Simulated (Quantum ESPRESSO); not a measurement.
# Optical response of TlCl, part 2 of 3

Wanted: where TlCl starts to absorb, how strongly, and its refractive index. The cell comes from an older database entry, whose edges can differ from later determinations, mostly by under a per cent.

Quantum ESPRESSO 7.5; DFT, PBE, plane waves with norm-conserving potentials (PseudoDojo), scalar-relativistic, independent-particle optical response without local fields and without the non-local commutator.

So far. Step 2 (Ground state): There is a gap, 2.08 eV on this mesh (points off the mesh can give less), so no carriers' term is needed.

The database entry behind the starting cell differs from later determinations by our own check (0.1 to 0.3 % short, probably kX units), so it need not match the best structure at ambient conditions.

**3. Ground state with the final occupations**

Level of this step: DFT, PBE, plane waves with norm-conserving potentials (PseudoDojo), scalar-relativistic, ground state (Quantum ESPRESSO).

The ground state once more, with the occupations that the first run showed to fit.

Contents of scf.in:

```
&control
  calculation = 'scf'
  prefix = 'x'
  outdir = './tmp'
  pseudo_dir = './'
  verbosity = 'high'
/
&system
  ibrav = 0
  nat = 2
  ntyp = 2
  ecutwfc = 70
  occupations = 'fixed'
/
&electrons
  conv_thr = 1e-09
  electron_maxstep = 100
/
ATOMIC_SPECIES
  Tl 1.0 Tl.upf
  Cl 1.0 Cl.upf
CELL_PARAMETERS angstrom
  3.834000000000 0.000000000000 0.000000000000
  0.000000000000 3.834000000000 0.000000000000
  0.000000000000 0.000000000000 3.834000000000
ATOMIC_POSITIONS crystal
  Tl 0.000000000000 0.000000000000 0.000000000000
  Cl 0.500000000000 0.500000000000 0.500000000000
K_POINTS automatic
  6 6 6 0 0 0
```

Started as:

```sh
$ mpirun -n 4 pw.x -nk 4 -in scf.in
```

What it wrote:

```text
[banner, memory and clock lines left out]

     using ibrav=0 with symmetry is DISCOURAGED, use correct ibrav instead

     G-vector sticks info

     bravais-lattice index     =            0
     lattice parameter (alat)  =       7.2452  a.u.
     unit-cell volume          =     380.3233 (a.u.)^3
     number of atoms/cell      =            2
     number of atomic types    =            2
     number of electrons       =        20.00
     number of Kohn-Sham states=           10
     kinetic-energy cutoff     =      70.0000  Ry
     charge density cutoff     =     280.0000  Ry
     scf convergence threshold =      1.0E-09
     mixing beta               =       0.7000
     number of iterations used =            8  plain     mixing
     Exchange-correlation= PBE
                           (   1   4   3   4   0   0   0)

     celldm(1)=   7.245210  celldm(2)=   0.000000  celldm(3)=   0.000000
     celldm(4)=   0.000000  celldm(5)=   0.000000  celldm(6)=   0.000000

     crystal axes: (cart. coord. in units of alat)
               a(1) = (   1.000000   0.000000   0.000000 )
               a(2) = (   0.000000   1.000000   0.000000 )
               a(3) = (   0.000000   0.000000   1.000000 )

     reciprocal axes: (cart. coord. in units 2 pi/alat)
               b(1) = (  1.000000  0.000000  0.000000 )
               b(2) = (  0.000000  1.000000  0.000000 )
               b(3) = (  0.000000  0.000000  1.000000 )

     ./Tl.upf
     Pseudo is Norm-conserving + core correction, Zval = 13.0
     Generated using ONCVPSP code by D. R. Hamann
     Using radial grid of 2032 points,  6 beta functions with:
                l(1) =   0
                l(2) =   0
                l(3) =   1
                l(4) =   1
                l(5) =   2
                l(6) =   2

     ./Cl.upf
     Pseudo is Norm-conserving + core correction, Zval =  7.0
     Generated using ONCVPSP code by D. R. Hamann
     Using radial grid of 1028 points,  6 beta functions with:
                l(1) =   0
                l(2) =   0
                l(3) =   1
                l(4) =   1
                l(5) =   2
                l(6) =   2

     atomic species   valence    mass     pseudopotential
     Tl               13.00     1.00000     Tl( 1.00)
     Cl                7.00     1.00000     Cl( 1.00)

     48 Sym. Ops., with inversion, found

                                    s                        frac. trans.

     [... symmetry matrices left out ...]
   Cartesian axes

     site n.     atom                  positions (alat units)
         1        Tl     tau(   1) = (   0.0000000   0.0000000   0.0000000  )
         2        Cl     tau(   2) = (   0.5000000   0.5000000   0.5000000  )

   Crystallographic axes

     site n.     atom                  positions (cryst. coord.)
         1        Tl     tau(   1) = (  0.0000000  0.0000000  0.0000000  )
         2        Cl     tau(   2) = (  0.5000000  0.5000000  0.5000000  )

     number of k points=    20
                       cart. coord. in units 2pi/alat
        k(    1) = (   0.0000000   0.0000000   0.0000000), wk =   0.0092593
        k(    2) = (   0.0000000   0.0000000   0.1666667), wk =   0.0555556
        k(    3) = (   0.0000000   0.0000000   0.3333333), wk =   0.0555556
        k(    4) = (   0.0000000   0.0000000  -0.5000000), wk =   0.0277778
        k(    5) = (   0.0000000   0.1666667   0.1666667), wk =   0.1111111
        k(    6) = (   0.0000000   0.1666667   0.3333333), wk =   0.2222222
        k(    7) = (   0.0000000   0.1666667  -0.5000000), wk =   0.1111111
        k(    8) = (   0.0000000   0.3333333   0.3333333), wk =   0.1111111
        k(    9) = (   0.0000000   0.3333333  -0.5000000), wk =   0.1111111
        k(   10) = (   0.0000000  -0.5000000  -0.5000000), wk =   0.0277778
        k(   11) = (   0.1666667   0.1666667   0.1666667), wk =   0.0740741
        k(   12) = (   0.1666667   0.1666667   0.3333333), wk =   0.2222222
        k(   13) = (   0.1666667   0.1666667  -0.5000000), wk =   0.1111111
        k(   14) = (   0.1666667   0.3333333   0.3333333), wk =   0.2222222
        k(   15) = (   0.1666667   0.3333333  -0.5000000), wk =   0.2222222
        k(   16) = (   0.1666667  -0.5000000  -0.5000000), wk =   0.0555556
[...]
cryst. coord.
[...]
k(   13) = (   0.1666667   0.1666667  -0.5000000), wk =   0.1111111
        k(   14) = (   0.1666667   0.3333333   0.3333333), wk =   0.2222222
        k(   15) = (   0.1666667   0.3333333  -0.5000000), wk =   0.2222222
        k(   16) = (   0.1666667  -0.5000000  -0.5000000), wk =   0.0555556
        k(   17) = (   0.3333333   0.3333333   0.3333333), wk =   0.0740741
        k(   18) = (   0.3333333   0.3333333  -0.5000000), wk =   0.1111111
        k(   19) = (   0.3333333  -0.5000000  -0.5000000), wk =   0.0555556
        k(   20) = (  -0.5000000  -0.5000000  -0.5000000), wk =   0.0092593

     Dense  grid:    30095 G-vectors     FFT dimensions: (  40,  40,  40)

     Initial potential from superposition of free atoms

     starting charge      19.9950, renormalised to      20.0000
     Starting wfcs are   13 randomized atomic wfcs

     Self-consistent Calculation

     iteration #  1     ecut=    70.00 Ry     beta= 0.70
     Davidson diagonalization with overlap

            51 MiB given to the printing process from OS
            22 MiB allocation reported by mallinfo(arena+hblkhd)
------------------
     ethr =  1.00E-02,  avg # of iterations =  1.0

     Threshold (ethr) on eigenvalues was too large:
     Diagonalizing with lowered threshold

     Davidson diagonalization with overlap

            54 MiB given to the printing process from OS
            23 MiB allocation reported by mallinfo(arena+hblkhd)
------------------
     ethr =  4.75E-04,  avg # of iterations =  1.7

     total energy              =    -154.51580135 Ry
     estimated scf accuracy    <       0.09054132 Ry

     iteration #  2     ecut=    70.00 Ry     beta= 0.70
     Davidson diagonalization with overlap

            61 MiB given to the printing process from OS
            32 MiB allocation reported by mallinfo(arena+hblkhd)
------------------
     ethr =  4.53E-04,  avg # of iterations =  3.0

     total energy              =    -154.54595622 Ry
     estimated scf accuracy    <       0.04922410 Ry

     iteration #  3     ecut=    70.00 Ry     beta= 0.70
     Davidson diagonalization with overlap

            62 MiB given to the printing process from OS
            33 MiB allocation reported by mallinfo(arena+hblkhd)
------------------
     ethr =  2.46E-04,  avg # of iterations =  2.1

     total energy              =    -154.55455908 Ry
     estimated scf accuracy    <       0.00047347 Ry

     iteration #  4     ecut=    70.00 Ry     beta= 0.70
     Davidson diagonalization with overlap

            63 MiB given to the printing process from OS
            34 MiB allocation reported by mallinfo(arena+hblkhd)
------------------
     ethr =  2.37E-06,  avg # of iterations =  4.8

     total energy              =    -154.55504518 Ry
     estimated scf accuracy    <       0.00052066 Ry

     iteration #  5     ecut=    70.00 Ry     beta= 0.70
     Davidson diagonalization with overlap

            64 MiB given to the printing process from OS
            35 MiB allocation reported by mallinfo(arena+hblkhd)
------------------
     ethr =  2.37E-06,  avg # of iterations =  1.9

     total energy              =    -154.55495086 Ry
     estimated scf accuracy    <       0.00017499 Ry

     iteration #  6     ecut=    70.00 Ry     beta= 0.70
     Davidson diagonalization with overlap

            65 MiB given to the printing process from OS
            36 MiB allocation reported by mallinfo(arena+hblkhd)
------------------
     ethr =  8.75E-07,  avg # of iterations =  3.0

     total energy              =    -154.55501724 Ry
     estimated scf accuracy    <       0.00002386 Ry

     iteration #  7     ecut=    70.00 Ry     beta= 0.70
     Davidson diagonalization with overlap

            66 MiB given to the printing process from OS
            37 MiB allocation reported by mallinfo(arena+hblkhd)
------------------
     ethr =  1.19E-07,  avg # of iterations =  2.0

     total energy              =    -154.55501913 Ry
     estimated scf accuracy    <       0.00000286 Ry

     iteration #  8     ecut=    70.00 Ry     beta= 0.70
     Davidson diagonalization with overlap

            67 MiB given to the printing process from OS
            38 MiB allocation reported by mallinfo(arena+hblkhd)
------------------
     ethr =  1.43E-08,  avg # of iterations =  3.2

     total energy              =    -154.55501956 Ry
     estimated scf accuracy    <       0.00000033 Ry

     iteration #  9     ecut=    70.00 Ry     beta= 0.70
     Davidson diagonalization with overlap

            67 MiB given to the printing process from OS
            39 MiB allocation reported by mallinfo(arena+hblkhd)
------------------
     ethr =  1.65E-09,  avg # of iterations =  3.0

     total energy              =    -154.55501960 Ry
     estimated scf accuracy    <       0.00000005 Ry

     iteration # 10     ecut=    70.00 Ry     beta= 0.70
     Davidson diagonalization with overlap

            69 MiB given to the printing process from OS
            39 MiB allocation reported by mallinfo(arena+hblkhd)
------------------
     ethr =  2.70E-10,  avg # of iterations =  3.1

     total energy              =    -154.55501961 Ry
     estimated scf accuracy    <          1.7E-09 Ry

     iteration # 11     ecut=    70.00 Ry     beta= 0.70
     Davidson diagonalization with overlap

            69 MiB given to the printing process from OS
            39 MiB allocation reported by mallinfo(arena+hblkhd)
------------------
     ethr =  8.47E-12,  avg # of iterations =  3.8

     End of self-consistent calculation

          k = 0.0000 0.0000 0.0000 (  3791 PWs)   bands (ev):

    -8.3736  -4.5258  -4.5258  -4.2803  -4.2803  -4.2803   0.8454   3.8819
     3.8819   3.8819

     occupation numbers
     1.0000   1.0000   1.0000   1.0000   1.0000   1.0000   1.0000   1.0000
     1.0000   1.0000

          k = 0.0000 0.0000 0.1667 (  3799 PWs)   bands (ev):

    -8.3139  -4.5222  -4.4818  -4.3008  -4.3008  -4.2784   0.6064   3.9835
     3.9835   4.1077

     occupation numbers
     1.0000   1.0000   1.0000   1.0000   1.0000   1.0000   1.0000   1.0000
     1.0000   1.0000

          k = 0.0000 0.0000 0.3333 (  3755 PWs)   bands (ev):

    -8.1884  -4.5149  -4.3977  -4.3412  -4.3412  -4.2747   0.1650   4.1984
     4.1984   4.7647

     occupation numbers
     1.0000   1.0000   1.0000   1.0000   1.0000   1.0000   1.0000   1.0000
     1.0000   1.0000

          k = 0.0000 0.0000-0.5000 (  3764 PWs)   bands (ev):

    -8.1224  -4.5113  -4.3611  -4.3611  -4.3584  -4.2728  -0.0403   4.3127
     4.3127   5.4045

     occupation numbers
     1.0000   1.0000   1.0000   1.0000   1.0000   1.0000   1.0000   1.0000
     1.0000   1.0000

          k = 0.0000 0.1667 0.1667 (  3783 PWs)   bands (ev):

    -8.2615  -4.4993  -4.4552  -4.3142  -4.3010  -4.2949   0.5473   3.4914
     4.0650   4.6581

     occupation numbers
     1.0000   1.0000   1.0000   1.0000   1.0000   1.0000   1.0000   1.0000
     1.0000   1.0000

     [... further k points left out ...]

     highest occupied level (ev):     5.4045

!    total energy              =    -154.55501961 Ry
     estimated scf accuracy    <          1.3E-10 Ry

     The total energy is the sum of the following terms:
     one-electron contribution =     -29.44044552 Ry
     hartree contribution      =      27.73547592 Ry
     xc contribution           =     -47.33437812 Ry
     ewald contribution        =    -105.51567189 Ry

     convergence has been achieved in  11 iterations

     XML data file, charge density, pseudopotentials, collected wavefunctions

                                        0.00s GPU  (     215 calls)
```

Elapsed: 3.5 s, on 4 MPI ranks of Arm Neoverse V2, shared host; peak memory 0.07 GiB.

**4. Bands on the whole mesh, 9×9×9**

At the fixed density, many empty bands are solved on the mesh of the response, since the spectrum sums over them.

This step: DFT, PBE, plane waves with norm-conserving potentials (PseudoDojo), scalar-relativistic, bands at fixed density (Quantum ESPRESSO 7.5).

nscf.in, as its differences from scf.in of step 3:

```diff
@@ -1,3 +1,3 @@
 &control
-  calculation = 'scf'
+  calculation = 'nscf'
   prefix = 'x'
@@ -5,3 +5,2 @@
   pseudo_dir = './'
-  verbosity = 'high'
 /
@@ -13,2 +12,5 @@
   occupations = 'fixed'
+  nbnd = 33
+  nosym = .true.
+  noinv = .true.
 /
@@ -17,2 +19,3 @@
   electron_maxstep = 100
+  diago_full_acc = .true.
 /
@@ -29,2 +32,2 @@
 K_POINTS automatic
-  6 6 6 0 0 0
+  9 9 9 0 0 0
```

Started as:

```sh
$ mpirun -n 4 pw.x -nk 4 -in nscf.in
```

What it wrote:

```text
[banner, memory and clock lines left out]

     Atomic positions and unit cell read from directory:

     G-vector sticks info

     bravais-lattice index     =            0
     lattice parameter (alat)  =       7.2452  a.u.
     unit-cell volume          =     380.3233 (a.u.)^3
     number of atoms/cell      =            2
     number of atomic types    =            2
     number of electrons       =        20.00
     number of Kohn-Sham states=           33
     kinetic-energy cutoff     =      70.0000  Ry
     charge density cutoff     =     280.0000  Ry
     Exchange-correlation= PBE
                           (   1   4   3   4   0   0   0)

     celldm(1)=   7.245210  celldm(2)=   0.000000  celldm(3)=   0.000000
     celldm(4)=   0.000000  celldm(5)=   0.000000  celldm(6)=   0.000000

     crystal axes: (cart. coord. in units of alat)
               a(1) = (   1.000000   0.000000   0.000000 )
               a(2) = (   0.000000   1.000000   0.000000 )
               a(3) = (   0.000000   0.000000   1.000000 )

     reciprocal axes: (cart. coord. in units 2 pi/alat)
               b(1) = (  1.000000  0.000000  0.000000 )
               b(2) = (  0.000000  1.000000  0.000000 )
               b(3) = (  0.000000  0.000000  1.000000 )

     ./Tl.upf
     Pseudo is Norm-conserving + core correction, Zval = 13.0
     Generated using ONCVPSP code by D. R. Hamann
     Using radial grid of 2032 points,  6 beta functions with:
                l(1) =   0
                l(2) =   0
                l(3) =   1
                l(4) =   1
                l(5) =   2
                l(6) =   2

     ./Cl.upf
     Pseudo is Norm-conserving + core correction, Zval =  7.0
     Generated using ONCVPSP code by D. R. Hamann
     Using radial grid of 1028 points,  6 beta functions with:
                l(1) =   0
                l(2) =   0
                l(3) =   1
                l(4) =   1
                l(5) =   2
                l(6) =   2

     atomic species   valence    mass     pseudopotential
     Tl               13.00     1.00000     Tl( 1.00)
     Cl                7.00     1.00000     Cl( 1.00)

     No symmetry found

   Cartesian axes

     site n.     atom                  positions (alat units)
         1        Tl     tau(   1) = (   0.0000000   0.0000000   0.0000000  )
         2        Cl     tau(   2) = (   0.5000000   0.5000000   0.5000000  )

     number of k points=   729

     Number of k-points >= 100: set verbosity='high' to print them.

     Dense  grid:    30095 G-vectors     FFT dimensions: (  40,  40,  40)

     The potential is recalculated from file :

     Starting wfcs are   13 randomized atomic wfcs +   20 random wfcs

     Band Structure Calculation
     Davidson diagonalization with overlap

     ethr =  5.00E-12,  avg # of iterations = 52.0

     End of band structure calculation

     Number of k-points >= 100: set verbosity='high' to print the bands.

     highest occupied, lowest unoccupied level (ev):     5.2950    7.6670

     XML data file, pseudopotentials, collected wavefunctions

                                        0.00s GPU  (    9624 calls)

[... left out ...]
ulation
     Davidson diagonalization with overlap

     ethr =  5.00E-12,  avg # of iterations = 52.0

     End of band structure calculation

     Number of k-points >= 100: set verbosity='high' to print the bands.

     highest occupied, lowest unoccupied level (ev):     5.2950    7.6670

     XML data file, pseudopotentials, collected wavefunctions

                                        0.00s GPU  (    9624 calls)
```

Elapsed: 4 min, on 4 MPI ranks; peak memory 0.06 GiB; 16 min of CPU time.

(Continued in part 3 of 3.)

[Machine, clock, banner and «Message from routine» lines are left out of the logs.]

[Logs are printed without paths, hosts, clocks, repeated set-up lines and the standing remarks that a program may print on its own settings, such as how far it seeks lower states.]

[Hosts, paths, dates, database ids (printed as entryN), source tags and the programs' standing remarks are cut or masked in the printed files.]
